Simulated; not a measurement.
## Cost against accuracy in the optics of MoS2

How far do the settings move the optical read-outs of MoS2?

Method: DFT, PBE, plane-wave PAW, default files, scalar-relativistic, independent-particle optical response without local fields.

## 1. The structure

The cell holds 3 atoms: 1 Mo and 2 S. Its edges and angles: a = 3.169 Å, b = 3.169 Å, c = 30.061 Å, α = 90.0°, β = 90.0°, γ = 120.0°. It derives from MoS2. One layer cut from layered MoS2. Vacuum lies along c. The height across the vacuum is the one that the program set for its solve, not the one typed.

## 2. Relaxation

The structure was built or cut out here, so it is relaxed before any spectrum is computed.

This step: DFT, PBE, plane-wave PAW, default files, scalar-relativistic, relaxation.

input.yaml reads:

```yaml
crystal:
  lattice:
    - [3.169, 0.0, 0.0]
    - [-1.5845, 2.7444345, 0.0]
    - [0.0, 0.0, 19.130296]
  atoms:
    - { symbol: Mo, position: [0.0, 0.0, 0.5] }
    - { symbol: S, position: [0.66666667, 0.33333333, 0.41818485] }
    - { symbol: S, position: [0.66666667, 0.33333333, 0.58181515] }
  periodic: [true, true, false]
kpoints:
  mp_grid: { grid: [8, 8, 1] }
scf:
  occupations: { method: fermi_dirac, width: 0.05 }
hamiltonian:
  xc: pbe
  pseudopotentials: { kind: paw }
output:
  forces: true
  stress: true
relax:
  f_tol: 0.02
  max_steps: 50
  cell: {}
```

Started as:

```sh
$ dft run input.yaml --threads 4 --pin off --max-ram 8192MiB --backend cpu --events-out ev --progress --plain --runs-dir out
```

Numbers of over 12 decimals in the logs are rounded to 6 here.

The program printed:

```text
[...]
F+E_penalty+E_count = -6762.81580359 eV   max|allowed force component| = 1.869e-4 eV/Å   (the final SCF, on the basis selected at the relaxed cell)
  cell:  # Å, volume = 264.0346 Å³
    - [3.184684, 0, 0.0]
    - [-1.592342, 2.758017, 0.0]
    - [0.0, 0.0, 30.060592]
  atoms:
    - { symbol: Mo, position: [-2.467162295326583e-17, -4.934324549294136e-17, 0.318196] }
    - { symbol: S, position: [0.666667, 0.333333, 0.266210] }
    - { symbol: S, position: [0.666667, 0.333333, 0.370181] }
[key lines of the parts left out:]
SCF converged after 6 iterations
Free energy (F): -6762.815804 eV
Fermi energy:    -5.056693 eV
P = ½ c Tr σ = -0.0013 N/m
```

Elapsed: 3.3 s, on 4 threads of AMD EPYC 9R45, shared host; peak memory 0.55 GiB; 9.6 s of CPU time.

With the open boundary the program solves in a cell lengthened to 30.1 Å along the normal; volumes below are of that cell.

The steps of the relaxation:

```csv
step,energy less that of the first step (eV),largest force component (eV/Å),volume (Å³)
1,0.0000,0.0521,261.44
2,-0.0020,0.0493,264.80
3,-0.0023,0.0263,264.04
4,-0.0023,0.0002,264.03
5*,-0.0023,0.0002,264.03
```

Relaxation steps marked * repeat the geometry before them on a plane-wave basis chosen anew for their cell, so energy and pressure can jump there.

Forces are held to the 12 operations that the run works with; a distortion that breaks them can't arise in this run.

```csv
cell as run,before,after,change
a (Å),3.169,3.185,+0.5 %
b (Å),3.169,3.185,+0.5 %
```

Final coordinates:

```cif
data_structure
_symmetry_space_group_name_H-M 'P 1'
_symmetry_Int_Tables_number 1
_cell_length_a 3.1847
_cell_length_b 3.1847
_cell_length_c 30.0606
_cell_angle_alpha 90.000
_cell_angle_beta 90.000
_cell_angle_gamma 120.000
_cell_volume 264.03
loop_
_atom_site_label
_atom_site_type_symbol
_atom_site_fract_x
_atom_site_fract_y
_atom_site_fract_z
_atom_site_occupancy
Mo1 Mo 0.00000 0.00000 0.31820 1
S2 S 0.66667 0.33333 0.26621 1
S3 S 0.66667 0.33333 0.37018 1
```

The relaxation ends with a largest force component of 1.9e-4 eV/Å.

## 3. Spectrum

The spectrum is a sum over vertical transitions between filled and empty bands at the fixed density, so many empty bands are needed.

This step: DFT, PBE, plane-wave PAW, default files, scalar-relativistic, independent-particle optical response without local fields.

input.yaml reads:

```yaml
crystal:
  lattice:
    - [3.1846837875, 0.0, 0.0]
    - [-1.5923418937, 2.758017063, 0.0]
    - [0.0, 0.0, 18.13]
  atoms:
    - { symbol: Mo, position: [0.0, 0.0, 0.5] }
    - { symbol: S, position: [0.6666666667, 0.3333333333, 0.4138053081] }
    - { symbol: S, position: [0.6666666667, 0.3333333333, 0.5861946919] }
kpoints:
  mp_grid: { grid: [8, 8, 1] }
scf:
  occupations: { method: fixed }
hamiltonian:
  xc: pbe
  pseudopotentials: { kind: paw }
output:
  optics:
    e_range: [0, 15]
    de: 0.05
    sigma: 0.2
    nscf_kmesh: { grid: [21, 21, 1] }
    bands: { spectra_wanted_up_to: 15 }
```

The program printed:

```text
[...]
Crystal: 3 atoms, lattice volume = 159.243 Å³
Basis set: ecut = 420 eV, 3121 PW (Γ)
Bands: 17, of which v1, the nominal top of the filled ones, is band 13 counted from 1 (12 counted from 0)
[...]
k-points: 10 of 64 (time reversal used)
[...]
SCF 1 converged in 9 iterations: F = -6762.815968 eV  dr2 = 5.49e-12
[...]
SCF converged after 9 iterations
Free energy (F): -6762.815968 eV
[...]
Fermi energy:    -0.497237 eV
[...]
(head of the table of spectra)
# eps_inf(xx yy zz) = 6.091948 6.091948 3.511474
# eps_inf_bands = all
# eps_inf_summed_bands(xx yy zz) = 6.072253 6.072253 3.493080
# eps_inf_completed(xx yy zz) = 6.091948 6.091948 3.511474
# k_sum = mesh_cells
# eps2_relative_error = 0.0062
# eps_inf_relative_error = 0.0038
# f_sum_n_eff(xx yy zz) = 19.780750 19.780750 19.950724 of n_electrons = 26.000000
# f_sum_n_eff_momentum_only(xx yy zz) = 21.394782 21.394782 21.512404
# n_bands = 49
# n_bands_set_by = photon_energy
# valid_up_to_ev = 20.196293
# evaluated_top_ev = 87.050000
# all_electron_strengths = true
# band_completion = completed
# lanczos_steps = 8
# wanted_up_to_ev = 15.000000
# change_inside_cells = 0.0003 (estimated)
```

Elapsed: 9.4 s, on 4 threads; peak memory 0.92 GiB.

Numbers from this step:

* static polarisability along x: 7.346 Å
* onset (0.5 % absorbance, or the direct gap if higher): 1.675 eV
* strongest absorbance peak: 2.831 eV
* peak absorbance: 25.59 %
* least direct gap on the mesh: 1.675 eV
* bands summed: 49
* spectra valid up to: 20.20 eV
* program's estimate of the k-sum error in Im epsilon: 0.62 %
* electrons in the f-sum: 19.78

The absorbance of the free sheet, E ∥ x or y has structure finer than the step of the table below, so its rows give means over 0.5 eV, whole bins alone (the curve runs from 0 to 15 eV). Peaks (eV: height): 2.85: 25.5, 4.35: 17.6, 10.75: 17.6.

The absorbance of the free sheet, E ∥ x or y by photon energy; means over each step:

```csv
photon energy (eV),"absorbance of the free sheet, E ∥ x or y (%)"
1.0,4.7e-4
1.5,0.918
2.0,4.44
2.5,13.7
3.0,20.1
3.5,14.7
4.0,15.3
4.5,16.5
5.0,15.2
5.5,13.0
6.0,14.7
6.5,11.4
7.0,8.92
7.5,8.58
8.0,5.06
8.5,4.62
9.0,8.01
9.5,9.25
10.0,11.8
10.5,16.9
11.0,16.0
11.5,12.5
12.0,12.7
12.5,11.1
13.0,10.2
13.5,9.84
14.0,8.94
14.5,7.73
```

## 4. Sum at the mesh points, 20×20×1

How good is the plain sum over mesh points?

input.yaml: that of step 3 with these lines changed.

```diff
@@ -21,3 +21,4 @@
     sigma: 0.2
-    nscf_kmesh: { grid: [21, 21, 1] }
+    nscf_kmesh: { grid: [20, 20, 1] }
+    kdotp_interpolation: "off"
     bands: { spectra_wanted_up_to: 15 }
```

The program printed:

```text
[...]
Crystal: 3 atoms, lattice volume = 159.243 Å³
Basis set: ecut = 420 eV, 3121 PW (Γ)
Bands: 17, of which v1, the nominal top of the filled ones, is band 13 counted from 1 (12 counted from 0)
[...]
k-points: 10 of 64 (time reversal used)
[...]
SCF 1 converged in 9 iterations: F = -6762.815968 eV  dr2 = 5.49e-12
[...]
SCF converged after 9 iterations
Free energy (F): -6762.815968 eV
[...]
Fermi energy:    -0.497237 eV
[...]
(head of the table of spectra)
# eps_inf(xx yy zz) = 6.091971 6.091971 3.511482
# eps_inf_bands = all
# eps_inf_summed_bands(xx yy zz) = 6.072275 6.072275 3.493092
# eps_inf_completed(xx yy zz) = 6.091971 6.091971 3.511482
# k_sum = mesh_points (output.optics.kdotp_interpolation: off)
# eps_inf_relative_error = 0.0022
# f_sum_n_eff(xx yy zz) = 19.780917 19.780917 19.950495 of n_electrons = 26.000000
# f_sum_n_eff_momentum_only(xx yy zz) = 21.394510 21.394510 21.512050
# n_bands = 49
# n_bands_set_by = photon_energy
# valid_up_to_ev = 20.229255
# evaluated_top_ev = 86.750000
# all_electron_strengths = true
# band_completion = completed
# lanczos_steps = 8
# wanted_up_to_ev = 15.000000
```

The job ended after 5.5 s (4 threads; peak memory 0.69 GiB).

Numbers from this step:

| Item | Value |
| --- | --- |
| least direct gap on the mesh | 1.736 eV |
| spectra valid up to | 20.23 eV |

The sum runs over mesh points 0.11 Å⁻¹ apart with no interpolation, so peaks are partly noise of the mesh and static values carry its error.

The absorbance of the free sheet has structure finer than the step of the table below, so its rows give means over 0.5 eV, whole bins alone (the curve runs from 0 to 15 eV). Peaks (eV: height): base run 2.85: 25.5, 4.35: 17.6, 10.75: 17.6; sum at the mesh points, 20×20×1 2.85: 25.6, 4.35: 18.6, 6.20: 14.9, 10.75: 18.2.

The runs together. The absorbance of the free sheet by photon energy; means over each step:

```csv
photon energy (eV),base run (%),"sum at the mesh points, 20×20×1 (%)"
1.0,4.7e-4,3.5e-4
1.5,0.918,0.890
2.0,4.44,4.43
2.5,13.7,13.7
3.0,20.1,20.0
3.5,14.7,14.6
4.0,15.3,15.3
4.5,16.5,16.6
5.0,15.2,15.4
5.5,13.0,12.9
6.0,14.7,14.6
6.5,11.4,11.4
7.0,8.92,8.89
7.5,8.58,8.56
8.0,5.06,5.14
8.5,4.62,4.58
9.0,8.01,7.97
9.5,9.25,9.34
10.0,11.8,11.7
10.5,16.9,16.9
11.0,16.0,15.9
11.5,12.5,12.6
12.0,12.7,12.6
12.5,11.1,11.2
13.0,10.2,10.1
13.5,9.84,9.94
14.0,8.94,8.89
14.5,7.73,7.70
```

The static polarisability stays at 7.35 Å and the least direct gap goes from 1.68 to 1.74 eV, in 59 % of the base run's time.

## 5. Norm-conserving files

The geometry of step 3 again, with the potentials and the cutoff changed.

Another family of potentials for the same physics.

This step: DFT, PBE, plane waves, norm-conserving files, scalar-relativistic, independent-particle optical response without local fields.

input.yaml: that of step 4 with these lines changed.

```diff
@@ -15,3 +15,3 @@
   xc: pbe
-  pseudopotentials: { kind: paw }
+  pseudopotentials: { kind: nc }
 output:
@@ -21,4 +21,3 @@
     sigma: 0.2
-    nscf_kmesh: { grid: [20, 20, 1] }
-    kdotp_interpolation: "off"
+    nscf_kmesh: { grid: [21, 21, 1] }
     bands: { spectra_wanted_up_to: 15 }
```

The cutoff isn't typed and follows the default for these files.

The program printed:

```text
[...]
Crystal: 3 atoms, lattice volume = 159.243 Å³
Basis set: ecut = 1088.45545 eV, 13063 PW (Γ)
Bands: 17, of which v1, the nominal top of the filled ones, is band 13 counted from 1 (12 counted from 0)
[...]
k-points: 10 of 64 (time reversal used)
[...]
SCF 1 converged in 9 iterations: F = -2513.362904 eV  dr2 = 9.75e-8
[...]
SCF converged after 9 iterations
Free energy (F): -2513.362904 eV
[...]
Fermi energy:    -0.460867 eV
[...]
(head of the table of spectra)
# eps_inf(xx yy zz) = 6.096305 6.096305 3.514608
# eps_inf_bands = all
# eps_inf_summed_bands(xx yy zz) = 6.077156 6.077156 3.496787
# eps_inf_completed(xx yy zz) = 6.096305 6.096305 3.514608
# k_sum = mesh_cells
# eps2_relative_error = 0.0062
# eps_inf_relative_error = 0.0038
# f_sum_n_eff(xx yy zz) = 19.974253 19.974253 20.128670 of n_electrons = 26.000000
# f_sum_n_eff_momentum_only(xx yy zz) = 23.793000 23.793000 23.968192
# n_bands = 49
# n_bands_set_by = photon_energy
# valid_up_to_ev = 20.220284
# evaluated_top_ev = 87.050000
# band_completion = completed
# lanczos_steps = 13
# wanted_up_to_ev = 15.000000
# change_inside_cells = 0.0003 (estimated)
```

Wall time 34 s (4 threads); peak memory 1.9 GiB; 2.1 min of CPU time.

This step gave:

| Property | Result |
| --- | --- |
| static polarisability along x | 7.353 Å |
| onset (0.5 % absorbance, or the direct gap if higher) | 1.677 eV |
| strongest absorbance peak | 2.832 eV |
| peak absorbance | 25.65 % |
| least direct gap on the mesh | 1.677 eV |
| spectra valid up to | 20.22 eV |
| electrons in the f-sum | 19.97 |

The absorbance of the free sheet has structure finer than the step of the table below, so its rows give means over 0.5 eV, whole bins alone (the curve runs from 0 to 15 eV). Peaks (eV: height): base run 2.85: 25.5, 4.35: 17.6, 10.75: 17.6; norm-conserving files 2.85: 25.6, 4.35: 17.6, 10.75: 17.7.

The runs together. The absorbance of the free sheet by photon energy; means over each step:

```csv
photon energy (eV),base run (%),norm-conserving files (%)
1.0,4.7e-4,4.5e-4
1.5,0.918,0.910
2.0,4.44,4.43
2.5,13.7,13.7
3.0,20.1,20.1
3.5,14.7,14.7
4.0,15.3,15.3
4.5,16.5,16.5
5.0,15.2,15.2
5.5,13.0,13.0
6.0,14.7,14.7
6.5,11.4,11.4
7.0,8.92,8.94
7.5,8.58,8.58
8.0,5.06,5.09
8.5,4.62,4.59
9.0,8.01,7.99
9.5,9.25,9.21
10.0,11.8,11.8
10.5,16.9,16.9
11.0,16.0,16.1
11.5,12.5,12.6
12.0,12.7,12.7
12.5,11.1,11.2
13.0,10.2,10.3
13.5,9.84,9.93
14.0,8.94,9.10
14.5,7.73,7.83
```

The static polarisability stays at 7.35 Å, the least direct gap stays at 1.68 eV, the onset stays at 1.68 eV and the strongest peak stays at 2.83 eV, at 3.6 times the base run's time.

## 6. The ladder

Times are for 4 threads of AMD EPYC 9R45, shared host. The series side by side:

```csv
no.,run,least direct gap on the mesh (eV),static polarisability along x (Å),time,memory (GiB)
1,spectrum,1.675,7.346,9.4 s,0.92
2,"sum at the mesh points, 20×20×1 (k not converged)",1.736,7.346,5.5 s,0.69
3,norm-conserving files,1.677,7.353,34 s,1.9
```

## 7. What came out

```json
{
  "static polarisability along x": "7.35 Å",
  "onset (0.5 % absorbance, or the direct gap if higher)": "1.68 eV",
  "strongest absorbance peak": "2.83 eV",
  "peak absorbance": "25.6 %"
}
```

In words: The static polarisability changes by under 1 % in “norm-conserving files” and “sum at the mesh points, 20×20×1”. Lines 0.2 eV wide carry a tail of absorption under the direct gap, past the threshold already at 1.50 eV. Across the runs of step 6 the least direct gap on the mesh runs from 1.68 eV (spectrum) to 1.74 eV (sum at the mesh points, 20×20×1 (k not converged)), while the wall time spans a factor of 6.1. Excitons and phonon-assisted transitions are missing, and so are local fields; PBE gaps are as a rule too small, which pulls the onset down and the polarisability up. In the base run ε includes the program's bounded estimate of what the bands above those summed add. In the base run the cell is 18.1 Å high, and the in-plane polarisability is (ε − 1) times that height over 4π; a run in another cell uses its own height.

[Logs are printed without paths, hosts, clocks, repeated set-up lines and the standing remarks that a program may print on its own settings, such as how far it seeks lower states.]

[Hosts, paths, dates, database ids (printed as entryN), source tags and the programs' standing remarks are cut or masked in the printed files.]
